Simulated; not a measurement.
# NiO2: which magnetic order is lowest

Aim: find out whether NiO2 carries moments, and which collinear order costs least.

Program: an electronic-structure code. Level of theory: LDA with U = 6 eV on Ni d; plane-wave spin-polarised DFT, collinear, default PAW files, self-consistent single point. Results are calculated unless marked as measured.

## Step 1: The starting structure

It takes space group C2/m (No. 12, monoclinic). The conventional cell has a = 4.875 Å, b = 2.814 Å, c = 4.802 Å, α = 90.00°, β = 109.55°, γ = 90.00°. Nearest to Ni lie 6 O at 1.92 to 1.95 Å. Nearest to O lie 3 Ni at 1.92 to 1.95 Å. Farther neighbours and most contacts between anions are not listed.

Structure file:

```cif
data_structure
_symmetry_space_group_name_H-M 'C2/m'
_symmetry_Int_Tables_number 12
_cell_length_a 4.8754
_cell_length_b 2.8141
_cell_length_c 4.8023
_cell_angle_alpha 90.000
_cell_angle_beta 109.554
_cell_angle_gamma 90.000
_cell_volume 62.09
loop_
_atom_site_label
_atom_site_type_symbol
_atom_site_symmetry_multiplicity
_atom_site_Wyckoff_symbol
_atom_site_fract_x
_atom_site_fract_y
_atom_site_fract_z
_atom_site_occupancy
Ni1 Ni 2 a 0.00000 0.00000 0.00000 1
O1 O 4 i 0.73800 0.00000 0.23100 1
```

## Step 2: Run 1 (ferro +)

The density is converged from the given moments; the state reached depends on that start.

All moments start parallel, the simplest order.

input.yaml

```yaml
crystal:
  lattice:
    - [2.4377, -1.40705, 0.0]
    - [2.4377, 1.40705, 0.0]
    - [-1.6073222799, 0.0, 4.5253057372]
  atoms:
    - { symbol: Ni, position: [0.0, 0.0, 0.0], spin: 2.0 }
    - { symbol: O, position: [0.738, 0.738, 0.231] }
    - { symbol: O, position: [0.262, 0.262, 0.769] }
magnetization:
  spin_polarized: true
kpoints:
  mp_grid: { grid: [10, 10, 6] }
hamiltonian:
  xc: lda
  hubbard: { sites: [{ species: Ni, l: d, u_eff: 6.0 }] }
scf:
  occupations: { method: fermi_dirac, width: 0.02 }
checkpoint:
  write: ground.run
  compress: false
  write_wavefunctions: false
  write_every: 100000
```

Started as:

```console
$ dft run input.yaml --threads 2 --pin off --max-ram 5120MiB --backend cpu --events-out ev --progress --plain --runs-dir out
```

Numbers of over 12 decimals in the logs are rounded to 6 here.

The program printed:

```text
Ni: projections on atomic orbitals take those of the free atom [Ne] 3s2 3p6 3d8 4s2, of charge +0.00 (hamiltonian.pseudopotentials.projection_atoms); the dataset's partial waves leave at most 1.6e-6 of an orbital's norm unspanned inside its sphere
O: projections on atomic orbitals take those of the free atom [He] 2s2 2p4, of charge +0.00 (hamiltonian.pseudopotentials.projection_atoms); the dataset's partial waves leave at most 1.9e-8 of an orbital's norm unspanned inside its sphere
Engine: dft, aarch64-unknown-linux-gnu
Pseudopotentials: kind: paw
Pseudopotential: Ni, paw, valence charge 18, recommended cutoff 420 eV (normal), Ni.paw
Pseudopotential: O, paw, valence charge 6, recommended cutoff 420 eV (normal), O.paw
Functional definition: SPW92
  exchange = slater_x
  correlation = pw_c
Crystal: 3 atoms, lattice volume = 31.043 Å³
Basis set: ecut = 420 eV, 613 PW (Γ)
Bands: 20, of which v1, the nominal top of the filled ones, is band 15 counted from 1 (14 counted from 0)
Symmetry: 4 space group operations
Space group: C2/m (ITA 12), of the structure as read, at distance tolerance 3.1e-5 Å
Magnetic group: BNS 12.58 (UNI 65), of the structure as read, at distance tolerance 3.1e-5 Å
k-points: 172 of 600
Non-local potential: Ni, projectors of the file, l = 0: 3, l = 1: 2, l = 2: 3, l = 3: 1
Non-local potential: O, projectors of the file, l = 0: 2, l = 1: 2, l = 2: 1
PAW form: soft (Blöchl's): semilocal exchange-correlation on the pseudo side does not see the compensation charge
PAW frozen core: Ni, regenerated for the run's functional, and the local potential with it (the file was generated under x = pbe(κ = 0.804, μ = 0.219515), c = pbe(β = 0.066725))
PAW frozen core: O, regenerated for the run's functional, and the local potential with it (the file was generated under x = pbe(κ = 0.804, μ = 0.219515), c = pbe(β = 0.066725))
PAW one-centre angular grid: Ni, 590 points (default); XC on 64 Gauss nodes
PAW one-centre angular grid: O, 110 points (default); XC on 64 Gauss nodes
Initial density: superposition of atomic densities (chi_scale 0.1, normalization cell, long waves kept (reshape's long-wave potential 0.20 eV rms))
Starting moments: Σ|m| = 2 μB on 1 of 3 sites
Initial wavefunctions: pseudopotential atomic-orbital guess
Functional: x = slater, c = lda
SCF iter   1: F=—  HF=-6882.766978 eV  |F-HF|=—  |Δ(HF+E_count)|=         —  Δρ=3.49e-1 (↑1.06e-1 ↓3.49e-1)  dr2=5.10e1  dr2_m=5.84e0  M=0.220 μB ∫|m|=0.310 μB  β_m=0.30  ethr=3.10e-3  ⟨swp⟩=5.4  Hψ=29415  notcnv=0
preconditioner: auto → none  [metal: Δε(μ)=0.002 eV  Ē_g=15.457 eV  σ=0.020 eV  W_gap=0.03  n_scr=8 (ndim 8)  ℏωp=31.3 eV  f_vac=0.065  D(μ)=2.21/eV (n_scr^D=28)  sad-step TF]
SCF iter   2: F=—  HF=-6876.797801 eV  |F-HF|=—  |Δ(HF+E_count)|=    5.97e0  Δρ=1.10e-1 (↑1.10e-1 ↓6.72e-2)  dr2=1.51e0  dr2_m=1.33e0  M=0.195 μB ∫|m|=0.998 μB  β_m=0.30  ethr=3.10e-3  ⟨swp⟩=4.0  Hψ=20077  notcnv=0  defer=140
SCF iter   3: F=—  HF=-6876.690883 eV  |F-HF|=—  |Δ(HF+E_count)|=   1.07e-1  Δρ=7.46e-2 (↑7.46e-2 ↓6.07e-2)  dr2=3.89e-1  dr2_m=9.68e-1  M=0.008 μB ∫|m|=0.995 μB  β_m=0.30  ethr=3.10e-3  ⟨swp⟩=2.7  Hψ=15604  notcnv=0  defer=203
SCF iter   4: F=—  HF=-6876.954472 eV  |F-HF|=—  |Δ(HF+E_count)|=   2.64e-1  Δρ=4.81e-2 (↑4.81e-2 ↓4.11e-2)  dr2=7.02e-2  dr2_m=5.04e-1  M=0.000 μB ∫|m|=0.984 μB  β_m=0.30  ethr=1.30e-3  ⟨swp⟩=3.0  Hψ=15116  notcnv=0  defer=249
SCF iter   5: F=—  HF=-6877.224797 eV  |F-HF|=—  |Δ(HF+E_count)|=   2.70e-1  Δρ=3.90e-2 (↑3.90e-2 ↓2.54e-2)  dr2=8.62e-2  dr2_m=2.70e-1  M=0.000 μB ∫|m|=0.963 μB  β_m=0.30  ethr=2.34e-4  ⟨swp⟩=2.2  Hψ=12688  notcnv=0  defer=288
SCF iter   6: F=—  HF=-6877.365225 eV  |F-HF|=—  |Δ(HF+E_count)|=   1.40e-1  Δρ=3.06e-2 (↑1.70e-2 ↓3.06e-2)  dr2=1.05e-1  dr2_m=1.43e-1  M=0.000 μB ∫|m|=0.940 μB  β_m=0.30  ethr=2.34e-4  ⟨swp⟩=2.9  Hψ=12151  notcnv=0  defer=313
Mixer restart at iter 6: flushing history
spin-set hold released at iteration 6 (site moments contracting): the magnetisation degrees of freedom join the quasi-Newton model from the next iteration; the mixer history was flushed
SCF iter   7: F=—  HF=-6877.459501 eV  |F-HF|=—  |Δ(HF+E_count)|=   9.43e-2  Δρ=3.69e-2 (↑3.69e-2 ↓1.39e-2)  dr2=4.70e-1  dr2_m=8.79e-2  M=0.000 μB ∫|m|=0.921 μB  β_m=0.30  ethr=2.34e-4  ⟨swp⟩=3.0  Hψ=14053  notcnv=0  defer=322
SCF iter   8: F=—  HF=-6877.475537 eV  |F-HF|=—  |Δ(HF+E_count)|=   1.60e-2  Δρ=2.97e-2 (↑1.09e-2 ↓2.97e-2)  dr2=2.95e-1  dr2_m=5.46e-2  M=0.000 μB ∫|m|=0.906 μB  β_m=0.11  ethr=2.34e-4  ⟨swp⟩=3.0  Hψ=14162  notcnv=0  defer=324
SCF iter   9: F=—  HF=-6877.469943 eV  |F-HF|=—  |Δ(HF+E_count)|=   5.59e-3  Δρ=1.21e-2 (↑7.69e-3 ↓1.21e-2)  dr2=6.30e-3  dr2_m=2.70e-2  M=0.000 μB ∫|m|=0.892 μB  β_m=0.35  ethr=2.34e-4  ⟨swp⟩=2.1  Hψ=10972  notcnv=0  defer=317
[...]
SCF 1 converged in 24 iterations: F = -6877.502009 eV  dr2 = 3.92e-11
  greatest PAW one-centre occupation: 1.001 electrons in one spin orbital (limit 2), on the Ni atom at site 0 (counted from 0), in its partial waves of l = 1
Symmetry: 1 space group operations
k-points: 304 of 600 (time reversal used)
[...]
preconditioner: auto → none  [metal: Δε(μ)=0.006 eV  Ē_g=15.457 eV  σ=0.020 eV  W_gap=0.07  n_scr=8 (ndim 8)  ℏωp=31.3 eV  f_vac=0.065  D(μ)=2.03/eV (n_scr^D=22)  sad-step TF]
[...]
SCF iter   8: F=—  HF=-6877.543373 eV  |F-HF|=—  |Δ(HF+E_count)|=   5.27e-2  Δρ=2.25e-2 (↑2.25e-2 ↓1.34e-2)  dr2=5.34e-1  dr2_m=6.58e-3  M=-0.000 μB ∫|m|=0.838 μB  β_m=0.25  ethr=5.96e-5  ⟨swp⟩=3.2  Hψ=23404  notcnv=0  defer=580  recentre
SCF iter   9: F=—  HF=-6877.490501 eV  |F-HF|=—  |Δ(HF+E_count)|=   5.29e-2  Δρ=3.84e-3 (↑3.84e-3 ↓3.46e-3)  dr2=1.05e-2  dr2_m=2.06e-3  M=-0.000 μB ∫|m|=0.853 μB  β_m=0.12  ethr=5.96e-5  ⟨swp⟩=3.2  Hψ=23664  notcnv=0  defer=582
SCF iter  10: F=—  HF=-6877.490668 eV  |F-HF|=—  |Δ(HF+E_count)|=   1.67e-4  Δρ=4.88e-3 (↑8.69e-4 ↓4.88e-3)  dr2=6.31e-3  dr2_m=1.83e-3  M=-0.000 μB ∫|m|=0.840 μB  β_m=0.05  ethr=3.50e-5  ⟨swp⟩=2.0  Hψ=15745  notcnv=0  defer=582
SCF iter  11: F=—  HF=-6877.490623 eV  |F-HF|=—  |Δ(HF+E_count)|=   4.47e-5  Δρ=2.67e-3 (↑2.35e-3 ↓2.67e-3)  dr2=4.65e-5  dr2_m=1.79e-3  M=-0.000 μB ∫|m|=0.824 μB  β_m=0.23  ethr=2.10e-5  ⟨swp⟩=2.0  Hψ=14094  notcnv=0  defer=584
SCF iter  12: F=—  HF=-6877.492986 eV  |F-HF|=—  |Δ(HF+E_count)|=   2.36e-3  Δρ=2.55e-3 (↑2.08e-3 ↓2.55e-3)  dr2=1.13e-4  dr2_m=1.51e-3  M=0.000 μB ∫|m|=0.753 μB  β_m=0.18  ethr=1.55e-7  ⟨swp⟩=2.9  Hψ=24749  notcnv=0  defer=584
SCF iter  13: F=—  HF=-6877.494812 eV  |F-HF|=—  |Δ(HF+E_count)|=   1.83e-3  Δρ=2.17e-3 (↑2.17e-3 ↓1.72e-3)  dr2=1.50e-4  dr2_m=1.07e-3  M=0.000 μB ∫|m|=0.687 μB  β_m=0.23  ethr=1.55e-7  ⟨swp⟩=2.5  Hψ=23740  notcnv=0  defer=584
SCF iter  14: F=—  HF=-6877.497529 eV  |F-HF|=—  |Δ(HF+E_count)|=   2.72e-3  Δρ=1.36e-3 (↑1.27e-3 ↓1.36e-3)  dr2=3.33e-5  dr2_m=4.76e-4  M=0.000 μB ∫|m|=0.563 μB  β_m=0.56  ethr=1.55e-7  ⟨swp⟩=2.9  Hψ=26956  notcnv=0  defer=584
SCF iter  15: F=—  HF=-6877.501027 eV  |F-HF|=—  |Δ(HF+E_count)|=   3.50e-3  Δρ=7.02e-4 (↑7.02e-4 ↓4.82e-4)  dr2=5.48e-5  dr2_m=7.78e-5  M=0.000 μB ∫|m|=0.274 μB  β_m=0.78  ethr=1.11e-7  ⟨swp⟩=3.3  Hψ=30805  notcnv=0  defer=588
SCF iter  16: F=—  HF=-6877.501849 eV  |F-HF|=—  |Δ(HF+E_count)|=   8.22e-4  Δρ=5.54e-4 (↑5.54e-4 ↓3.18e-4)  dr2=1.14e-4  dr2_m=2.10e-5  M=0.000 μB ∫|m|=0.093 μB  β_m=0.89  ethr=1.11e-7  ⟨swp⟩=3.1  Hψ=29957  notcnv=0  defer=600
SCF iter  17: F=—  HF=-6877.501980 eV  |F-HF|=—  |Δ(HF+E_count)|=   1.31e-4  Δρ=2.89e-4 (↑2.68e-4 ↓2.89e-4)  dr2=4.98e-5  dr2_m=9.11e-6  M=0.000 μB ∫|m|=0.021 μB  β_m=0.85  ethr=1.11e-7  ⟨swp⟩=2.9  Hψ=26770  notcnv=0  defer=600
an SCF from ferromagnetic starting moments (2.00, 0.00, 0.00 Bohr magnetons, atom by atom) was given up at its iteration 17, 0.03 meV above the state that the run had reached, since its moments had collapsed: that state stands; the SCF set out from the atoms and, under a Hubbard term, can stand on another filling of the shells than the run's state, so that by this SCF it is not known whether that order lies lower
WARN: the starting moments were not kept: the SCF closed with an absolute magnetisation of 4.2e-5 μB, where they sum to 2 μB in size (1 site). That is at most 0.1 of that sum. Measured as dr2_m measures the in/out step, that magnetisation stands 1.5e-9 eV from none, at or under the dr2_threshold of 1.0e-7 eV: it is no larger than a step whose dr2_m would equal this threshold. The system may hold no moment; this SCF s [...]
SCF converged after 24 iterations
Magnetization: 0.0000 μB (15.0000 up, 15.0000 down)
Absolute magnetization: 0.0000 μB (∫|ρ↑−ρ↓|, with the PAW one-centre terms)
Spin contamination: 0.0000 ħ² per cell (⟨S²⟩ above its minimum at these occupations)
Per-site moments (μB) at R_I (Å): [(2.0154472885234606e-5, 0.792939), (-9.412708407815006e-6, 0.792939), (-9.412708407808035e-6, 0.792939)]
Free energy (F): -6877.502009 eV
Harris-Foulkes:  -6877.502009 eV  (|F-HF|=3.09e-11)
Internal energy: -6877.502009 eV  (E = F + TS)
E sigma→0 (E₀):  -6877.502009 eV
Fermi energy:    7.037263 eV
--- Per-component energies (eV) ---
  E_band       = -513.005051
  E_kinetic    = 617.533251
  E_local      = -5712.421311  (includes V_loc(G=0)·N_el)
  E_nonlocal   = 731.553288
  E_hartree    = 2371.288255
  E_xc         = -226.175300
  E_vxc        = -291.461407  (∫ρ·V_xc dr)
  E_hubbard    = 3.037947  (on-site DFT+U / exact-exchange correction)
  E_vhub       = -18.688278  (the Hubbard potential's part of the band-sum identity)
  E_paw        = -1847.381109  (= ΣΔE_a)
  E_vpaw       = -582.102570  (= ΣTr[D̂ρ^β])
  E_aug_tail   = 0.005022  (compensation charges beyond the density's cutoff)
  E_ewald      = -2815.570016
  E_core_change = 0.627963  (= ΣΔE_core)
  E_smearing   = -0.000000  (= −TS)
  E_closure    = -0.000000  (closes the sum)
  Σ components = -6877.502009   (vs F -6877.502009, Δ=0.00e0)
Occupation matrices written to <dir>
```

The job ended after 38 s (2 threads of Arm Neoverse V2, shared host; peak memory 0.65 GiB).

The site moment vanishes on all atoms.

The run ends non-magnetic by the rule used here (no moment over 0.15 μB; the largest is 0.000).

## Step 3: Start 2: antiferro q=(0,1/2,0) +−

Wavevectors q are in fractions of the reciprocal vectors of the first cell as typed.

Now an order with opposed moments, at the same cutoff and smearing.

This order needs a doubled cell of 6 atoms.

input.yaml, the sections that differ from step 2:

```yaml
crystal:
  lattice:
    - [2.4377, -1.40705, 0.0]
    - [4.8754, 2.8141, 0.0]
    - [-1.6073222799, 0.0, 4.5253057372]
  atoms:
    - { symbol: Ni, position: [0.0, 0.0, 0.0], spin: 2.0 }
    - { symbol: Ni, position: [0.0, 0.5, 0.0], spin: -2.0 }
    - { symbol: O, position: [0.738, 0.369, 0.231] }
    - { symbol: O, position: [0.738, 0.869, 0.231] }
    - { symbol: O, position: [0.262, 0.131, 0.769] }
    - { symbol: O, position: [0.262, 0.631, 0.769] }
kpoints:
  mp_grid: { grid: [10, 5, 6] }
# magnetization, hamiltonian, scf, checkpoint: as in step 2
```

The program printed:

```text
[...]
Crystal: 6 atoms, lattice volume = 62.087 Å³
Basis set: ecut = 420 eV, 1221 PW (Γ)
Bands: 39, of which v1, the nominal top of the filled ones, is band 30 counted from 1 (29 counted from 0)
Symmetry: 2 space group operations
[...]
k-points: 152 of 300
[...]
Starting moments: Σ|m| = 4 μB on 2 of 6 sites
Starting magnetic order: antiferromagnet; a translation exchanges its spin sublattices: spin-degenerate at every k-point
[...]
SCF iter   1: F=—  HF=-13765.553729 eV  |F-HF|=—  |Δ(HF+E_count)|=         —  Δρ=2.57e-1 (↑2.57e-1 ↓2.57e-1)  dr2=1.02e2  dr2_m=1.15e1  M=0.000 μB ∫|m|=0.629 μB  β_m=0.30  ethr=3.10e-3  ⟨swp⟩=6.1  Hψ=22637  notcnv=0
[...]
spin=Collinear: Kerker preconditioning applied to the charge; magnetization (m = ρ↑ − ρ↓) channel mixes plain (no charge-response kernel on spin).
SCF iter   2: F=—  HF=-13753.782164 eV  |F-HF|=—  |Δ(HF+E_count)|=    1.18e1  Δρ=8.44e-2 (↑8.44e-2 ↓8.44e-2)  dr2=3.12e0  dr2_m=1.90e0  M=0.000 μB ∫|m|=1.855 μB  β_m=0.30  ethr=3.10e-3  ⟨swp⟩=4.0  Hψ=17135  notcnv=0  defer=306
[...]
spin=Collinear: Resta preconditioning applied to the charge; magnetization (m = ρ↑ − ρ↓) channel mixes plain (no charge-response kernel on spin).
SCF iter   3: F=—  HF=-13753.838334 eV  |F-HF|=—  |Δ(HF+E_count)|=   5.62e-2  Δρ=6.11e-2 (↑6.11e-2 ↓6.11e-2)  dr2=2.28e0  dr2_m=1.57e0  M=0.000 μB ∫|m|=1.623 μB  β_m=0.30  ethr=3.10e-3  ⟨swp⟩=3.0  Hψ=12546  notcnv=0  defer=519
[...]
SCF iter  24: F=-13755.004019 eV  HF=-13755.004019 eV  |F-HF|=2.78e-10  |Δ(HF+E_count)|=  1.22e-10  Δρ=5.24e-7 (↑5.24e-7 ↓5.24e-7)  dr2=3.58e-10  dr2_m=4.75e-11  M=0.000 μB ∫|m|=0.000 μB  ethr=8.61e-12  ⟨swp⟩=1.0  Hψ=11709  notcnv=0
SCF 1 converged in 24 iterations: F = -13755.004019 eV  dr2 = 3.58e-10
[...]
Symmetry: 1 space group operations
k-points: 152 of 300 (time reversal used)
SCF iter   1: F=—  HF=-13765.539119 eV  |F-HF|=—  |Δ(HF+E_count)|=         —  Δρ=2.58e-1 (↑2.58e-1 ↓2.58e-1)  dr2=1.02e2  dr2_m=1.19e1  M=-0.000 μB ∫|m|=0.611 μB  β_m=0.30  ethr=3.10e-3  ⟨swp⟩=6.1  Hψ=45242  notcnv=0
[...]
SCF iter  14: F=—  HF=-13755.004237 eV  |F-HF|=—  |Δ(HF+E_count)|=   1.05e-3  Δρ=1.40e-3 (↑1.38e-3 ↓1.40e-3)  dr2=5.03e-3  dr2_m=5.86e-5  M=0.000 μB ∫|m|=0.060 μB  β_m=0.60  ethr=1.54e-6  ⟨swp⟩=2.1  Hψ=19342  notcnv=0  defer=1518
an SCF from antiferromagnetic starting moments (2.00, -2.00, 0.00, 0.00, 0.00, 0.00 Bohr magnetons, atom by atom) was given up at its iteration 14, no further under the state that the run had reached than its residuals left open, since its moments had collapsed: that state stands
[...]
SCF converged after 24 iterations
Magnetization: 0.0000 μB (30.0000 up, 30.0000 down)
Absolute magnetization: 0.0001 μB (∫|ρ↑−ρ↓|, with the PAW one-centre terms)
[...]
Per-site moments (μB) at R_I (Å): [(-1.834812025636322e-5, 0.792939), (1.834812025636322e-5, 0.792939), (-4.247551266422976e-6, 0.792939), (4.247551266422976e-6, 0.792939), (4.247551266406646e-6, 0.792939), (-4.247551266406643e-6, 0.792939)]
Free energy (F): -13755.004019 eV
[...]
Internal energy: -13755.004019 eV  (E = F + TS)
E sigma→0 (E₀):  -13755.004019 eV
Fermi energy:    7.037256 eV
[...]
--- Band table (eV; the first three rows and the last of 304) ---
  k-point 0 ↑: bands = [... 26 lower, 4.8825, 6.0995, 6.1665, 6.5005, 8.1224, 8.5480, 8.6624, 8.8039, ... 5 higher]
  k-point 1 ↑: bands = [... 26 lower, 4.9837, 6.0712, 6.1449, 6.2587, 8.2289, 8.5892, 8.6745, 8.8219, ... 5 higher]
  k-point 2 ↑: bands = [... 26 lower, 5.1653, 5.7884, 6.0153, 6.1032, 8.4449, 8.6709, 8.6976, 8.8569, ... 5 higher]
  k-point 151 ↓: bands = [... 26 lower, 4.7057, 5.0921, 5.5581, 5.6616, 7.9703, 8.1602, 8.3340, 8.4182, ... 5 higher]
Occupation matrices written to <dir>
```

The job ended after 86 s (2 threads; peak memory 0.99 GiB).

The site moment vanishes on all atoms.

The run ends non-magnetic by the rule used here (no moment over 0.15 μB; the largest is 0.000).

## Step 4: Results

```yaml
lowest_state_found: non-magnetic
starts_that_kept_a_moment: 0 of 2
```

None of the 2 starts keeps a moment, so these runs find no magnetism at this level; orders in larger cells may still exist. The runs' energies spread over under 0.001 meV an atom.

What this leaves open: Only 1 distinct end states were reached, which is no proof of the ground state: further patterns and wavevectors are not in the ranking. The cell is a database entry; whether it is the phase that this substance takes at low temperature was not checked, so the results belong to this structure alone.

[Logs and program files are shortened in this print: banners, set-up blocks, solver, clock and traceback lines can be left out without a mark of their own.]

[Logs are printed without paths, hosts, clocks, repeated set-up lines and the standing remarks that a program may print on its own settings, such as how far it seeks lower states.]

[Hosts, paths, dates, database ids (printed as entryN), source tags and the programs' standing remarks are cut or masked in the printed files.]

[Where a cell is said to come from a database of computed structures, the database is the Materials Project.]
